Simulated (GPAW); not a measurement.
# Core-hole calculation of the Si K edge in Si on a C site in Ta2C, part 2 of 2

What would an atomic-resolution core-loss or X-ray measurement see at and around this defect? System: Si on a C site in Ta2C.

GPAW 26.7.0; X-ray absorption from dipole matrix elements to empty bands, plane-wave PAW LDA.

So far. Step 7 (Spectrum with XCH, C atom 20): Main maxima below 24 eV (height): 2.4 eV (1.91), 4.5 eV (1.44), 6.5 eV (1.64) and 12.3 eV (0.99). A K edge sees empty p states; the first features are C p mixed into the empty d states of the Ta neighbours, and the broad ones above probably into the cations' higher empty bands. Step 7 (Spectrum with XCH, C atom 20): The total-energy difference is 286.23 eV.

### 8. Spectrum with XCH, C atom 21

The absorber has 2 Ta at 2.16 Å, 2 Ta at 2.17 Å and 2 Ta at 2.20 Å (octahedral; 3.1 Å from the defect atom).

Input file xas.py:

```python
import numpy as np
from ase import Atoms
from ase.parallel import parprint, paropen
from gpaw import GPAW, PW, FermiDirac, Mixer, MixerDif, setup_paths
from gpaw.test import gen
setup_paths.insert(0, '.')
gen('C', name='fch1s', xcname='LDA', corehole=(1, 0, 1), write_xml=True)
from gpaw.mpi import world
world.barrier()

atoms = Atoms('Ta16SiC7',
    cell=[[-4.65885, 2.6897883, 4.9464],
     [4.65885, -2.6897883, 4.9464],
     [3.1059, 5.3795766, -4.9464]],
    scaled_positions=[[0.4185817, 0.5813752, 0.2480095],
     [0.9078389, 0.0897283, 0.2692893],
     [0.2884162, 0.9584887, 0.4947699],
     [0.7936463, 0.4637185, 0.5052302],
     [0.6385496, 0.8204392, 0.730711],
     [0.1705722, 0.3333657, 0.7519904],
     [0.0454703, 0.6875451, 0],
     [0.5425328, 0.2084513, 0],
     [0.3614504, 0.1795608, 0.269289],
     [0.8294278, 0.6666343, 0.2480096],
     [0.2063537, 0.5362815, 0.4947698],
     [0.7115838, 0.0415113, 0.5052301],
     [0.5814183, 0.4186248, 0.7519905],
     [0.0921611, 0.9102717, 0.7307107],
     [0.9545297, 0.3124549, 0],
     [0.4574672, 0.7915487, 0],
     [0, 0, 0],
     [0.5, 0.5, 0],
     [0.8731989, 0.3765747, 0.2511318],
     [0.3779328, 0.874557, 0.2511318],
     [0.2505008, 0.2505008, 0.5010008],
     [0.7494992, 0.7494992, 0.4989992],
     [0.6220672, 0.125443, 0.7488682],
     [0.1268011, 0.6234253, 0.7488682]],
    pbc=True)
atoms.calc = calc = GPAW(legacy_gpaw=True, mode=PW(400, force_complex_dtype=True), xc='LDA', setups={20: 'fch1s'},
    kpts={'size': (3, 3, 3), 'gamma': True}, occupations=FermiDirac(0.1),
    charge=-1, mixer=Mixer(0.1, 5, 50), maxiter=150,
    convergence={'density': 0.0001, 'eigenstates': 1e-6}, txt='scf.txt')
energy = atoms.get_potential_energy() + calc.get_reference_energy()
ef = calc.get_fermi_level()
out = dict(energy=energy, fermi=ef, forces=atoms.get_forces().tolist())
parprint(f'all-electron energy {energy:.4f} eV, Fermi level {ef:.4f} eV')
ev = np.array([[calc.get_eigenvalues(k, s) for k in range(len(calc.get_ibz_k_points()))] for s in range(calc.get_number_of_spins())])
out['homo'], out['lumo'], out['counts'] = ev[ev < ef].max(), ev[ev > ef].min(), sorted(set((ev < ef).sum((0, 2)).tolist()))
out['filled'] = (ev[:, 0] < ef).sum(1).tolist()

from ase.units import Ha
from gpaw.xas import dipole_matrix_elements
nb = int(calc.get_number_of_electrons() / 2) + 235
top, nb = nb, nb + 8 + nb // 12
nscf = calc.fixed_density(kpts={'size': (4, 4, 4), 'gamma': True}, nbands=nb,
    convergence={'bands': top, 'eigenstates': 5e-3}, maxiter=60, txt='nscf.txt')
cell = atoms.cell.array
ops = [cell.T @ U.T @ np.linalg.inv(cell.T) for U in nscf.wfs.kd.symmetry.op_scc]
E = np.arange(-6, 28, 0.1)
fwhm = np.interp(E, [4, 25], [0.9, 3.5])
Y, X, zero, highest = 0, 0, 1e9, 1e9
for spin in range(nscf.get_number_of_spins()):
    wfs = nscf.wfs
    mine = wfs.bd.get_slice()  # this rank's bands
    A = dipole_matrix_elements(wfs.setups[20])
    eps = np.zeros((wfs.kd.nibzkpts, nb))
    d = np.zeros((3, A.shape[1], wfs.kd.nibzkpts, nb), complex)
    for kpt in wfs.kpt_u:
        if kpt.s == spin and 20 in kpt.P_ani:
            eps[kpt.k, mine] = kpt.eps_n * Ha
            d[:, :, kpt.k, mine] = (kpt.weight * wfs.nspins / 2) ** 0.5 * np.inner(A, kpt.P_ani[20])
    world.sum(eps)
    world.sum(d)
    T = np.einsum('amkn,bmkn->abkn', d, d.conj()).real
    T = sum(np.einsum('ai,ijkn,bj->abkn', R, T, R) for R in ops) / len(ops)
    empty = eps > ef
    zero, highest = min(zero, eps[empty].min()), min(highest, eps[:, top - 1].min())
    lines = [(eps, T, empty)] if spin == 0 else lines + [(eps, T, empty)]
for eps, T, empty in lines:
    f = np.einsum('aakn->akn', T).reshape(3, -1)
    x = eps.ravel() - zero
    w = np.interp(x, E, fwhm) / 2.35482
    g = np.exp(-0.5 * ((E[:, None] - x) / w) ** 2) / (w * (2 * np.pi) ** 0.5)
    Y = Y + (f * empty.ravel()) @ g.T
    X = X + (f * ~empty.ravel()) @ g.T
out.update(E=E.round(2).tolist(), xas=Y.tolist(), xes=X.tolist(), zero=zero, valid=highest - zero, nk=len(eps), nb=nb)
for i in range(0, len(E), 10):
    parprint(f'{E[i]:7.2f}', *(f'{v:10.3e}' for v in Y[:, i]))
import json
with paropen('out.json', 'w') as f:
    json.dump(out, f)
```

Started as:

```sh
$ OMP_NUM_THREADS=1 mpirun -n 4 gpaw python xas.py
```

It took 7.2 min on 4 MPI ranks of Intel Xeon 6975P-C (Granite Rapids), shared host; peak memory 1.1 GiB.

The C K spectrum, C atom 21, excited-electron core hole (neutral cell) (energy from the lowest empty level; intensity scaled to a mean of 1 over the first 20 eV):

```
E (eV)  isotropic  ε ∥ x  ε ∥ y  ε ∥ z
  -2.0       0.00   0.00   0.00   0.00
  -1.5       0.00   0.00   0.00   0.00
  -1.0       0.00   0.00   0.00   0.00
  -0.5       0.03   0.03   0.04   0.02
   0.0       0.19   0.21   0.20   0.16
   0.5       0.47   0.49   0.43   0.48
   1.0       0.80   0.83   0.73   0.84
   1.5       1.35   1.42   1.32   1.31
   2.0       1.82   1.86   1.89   1.69
   2.5       1.84   1.76   1.93   1.82
   3.0       1.60   1.42   1.69   1.70
   3.5       1.44   1.23   1.47   1.62
   4.0       1.50   1.30   1.38   1.82
   4.5       1.50   1.22   1.31   1.96
   5.0       1.32   1.14   1.15   1.68
   5.5       1.30   1.36   1.25   1.30
   6.0       1.45   1.71   1.59   1.04
   6.5       1.57   1.97   1.82   0.91
   7.0       1.54   1.95   1.81   0.87
   7.5       1.41   1.71   1.64   0.88
   8.0       1.21   1.30   1.35   0.99
   8.5       1.03   0.89   1.00   1.21
   9.0       0.93   0.64   0.73   1.41
   9.5       0.85   0.55   0.59   1.41
  10.0       0.79   0.55   0.57   1.26
  10.5       0.79   0.62   0.62   1.14
  11.0       0.84   0.75   0.70   1.07
  11.5       0.90   0.90   0.77   1.04
  12.0       0.96   1.03   0.83   1.00
  12.5       0.96   1.10   0.87   0.92
  13.0       0.91   1.09   0.88   0.76
  13.5       0.84   1.04   0.88   0.59
  14.0       0.78   0.97   0.88   0.48
  14.5       0.75   0.91   0.87   0.46
  15.0       0.73   0.84   0.84   0.51
  15.5       0.72   0.77   0.79   0.58
  16.0       0.69   0.70   0.73   0.63
  16.5       0.65   0.63   0.67   0.64
  17.0       0.61   0.58   0.63   0.63
  17.5       0.58   0.54   0.61   0.60
  18.0       0.56   0.50   0.59   0.57
  18.5       0.53   0.48   0.57   0.55
  19.0       0.51   0.46   0.56   0.52
  19.5       0.49   0.45   0.54   0.50
  20.0       0.48   0.44   0.52   0.48
  20.5       0.48   0.44   0.51   0.49
  21.0       0.48   0.43   0.50   0.51
  21.5       0.49   0.43   0.48   0.55
  22.0       0.49   0.42   0.47   0.58
  22.5       0.49   0.42   0.46   0.61
  23.0       0.50   0.42   0.45   0.62
  23.5       0.50   0.43   0.45   0.62
  24.0       0.50   0.44   0.46   0.61
  24.5       0.51   0.45   0.47   0.60
  25.0       0.51   0.47   0.48   0.59
  25.5       0.52   0.48   0.49   0.58
  26.0       0.52   0.49   0.50   0.57
  26.5       0.52   0.50   0.50   0.55
  27.0       0.51   0.51   0.51   0.52
  27.5       0.51   0.53   0.52   0.49
```

Main maxima below 24 eV (height): 2.3 eV (1.88), 4.3 eV (1.53), 6.7 eV (1.57) and 12.3 eV (0.97). 

The total-energy difference is 286.22 eV. With the free-atom term of -6.67 eV for this edge, the photon energy is 279.55 eV.

### 9. Site by site

| atom | surroundings | onset shift (eV) | energy of the highest intensity below 16 eV |
| --- | --- | --- | --- |
| 20 | 2 Ta at 2.16 Å, 2 Ta at 2.18 Å and 2 Ta at 2.19 Å (octahedral; 3.1 Å from the defect atom) | +0.00 | 2.4 |
| 21 | 2 Ta at 2.16 Å, 2 Ta at 2.17 Å and 2 Ta at 2.20 Å (octahedral; 3.1 Å from the defect atom) | -0.01 | 2.3 |

On one energy scale, from the first site's zero:

```csv
E (eV),atom 20,atom 21
-2.0,0.00,0.00
-1.0,0.00,0.00
0.0,0.22,0.20
1.0,0.81,0.81
2.0,1.82,1.82
3.0,1.70,1.60
4.0,1.35,1.50
5.0,1.33,1.32
6.0,1.52,1.45
7.0,1.50,1.54
8.0,1.19,1.21
9.0,0.88,0.93
10.0,0.75,0.79
11.0,0.88,0.84
12.0,0.98,0.96
13.0,0.94,0.91
14.0,0.83,0.78
15.0,0.75,0.73
16.0,0.67,0.69
17.0,0.60,0.61
18.0,0.54,0.56
19.0,0.49,0.51
20.0,0.45,0.48
21.0,0.46,0.48
22.0,0.49,0.49
23.0,0.51,0.50
24.0,0.52,0.50
25.0,0.52,0.51
26.0,0.51,0.52
27.0,0.51,0.51
```

### 10. Outcome

| Property | Result |
| --- | --- |
| absorber and edge | Si K, atom 17 of the ground-state input (counted from 1) |
| surroundings | 2 Ta at 2.33 Å and 4 Ta at 2.36 Å (octahedral; the defect atom itself) |
| highest intensity below 16 eV | 13.1 eV above the zero, height 1.61 |
| photon energy of the zero, with the added terms | 1826.6 eV (raw 1841.5 eV; LDA puts this hole about 8 eV below PBE, itself good to a few eV) |

In words: The Si K edge of atom 17, with 2 Ta at 2.33 Å and 4 Ta at 2.36 Å (octahedral; the defect atom itself), has its highest intensity of the first 16 eV at 13.1 eV above the zero, near 1840 eV in photon energy (LDA puts this hole about 8 eV below PBE, itself good to a few eV), 1.6 times the mean level of the first 20 eV (Gaussian full width 0.9 eV up to 4 eV, rising linearly to 3.5 eV at 25 eV). The C K spectra of the 2 sites differ in shape by up to 4 % r.m.s. after the best shift, and their zeros spread over 0.01 eV. At the Si K edge of atom 17 polarisation matters most near 11.8 eV, where the curves differ by 1.1 on this scale. In so small a cell the defects form an ordered array, and no site is far from one. The mesh is coarse (0.25 Å⁻¹ between points), so small maxima may be mesh ripples. Lifetime broadening is put in by hand, and intensities beyond about 20 eV depend on it and on the partial waves; weight that the partial waves miss at high energy is lost.

[Logs are printed without paths, hosts, clocks, repeated set-up lines and the standing remarks that a program may print on its own settings, such as how far it seeks lower states.]

[Hosts, paths, dates, database ids (printed as entryN), source tags and the programs' standing remarks are cut or masked in the printed files.]

[Lists of maxima count a maximum above −3 eV only where it reaches 4 % of the highest in the window and stands out from its surroundings by 2 % of it (1.5 % where it reaches 55 %); shoulders and weaker maxima are passed over, and of the rest the first, up to two pre-edge ones and the few strongest are named.]
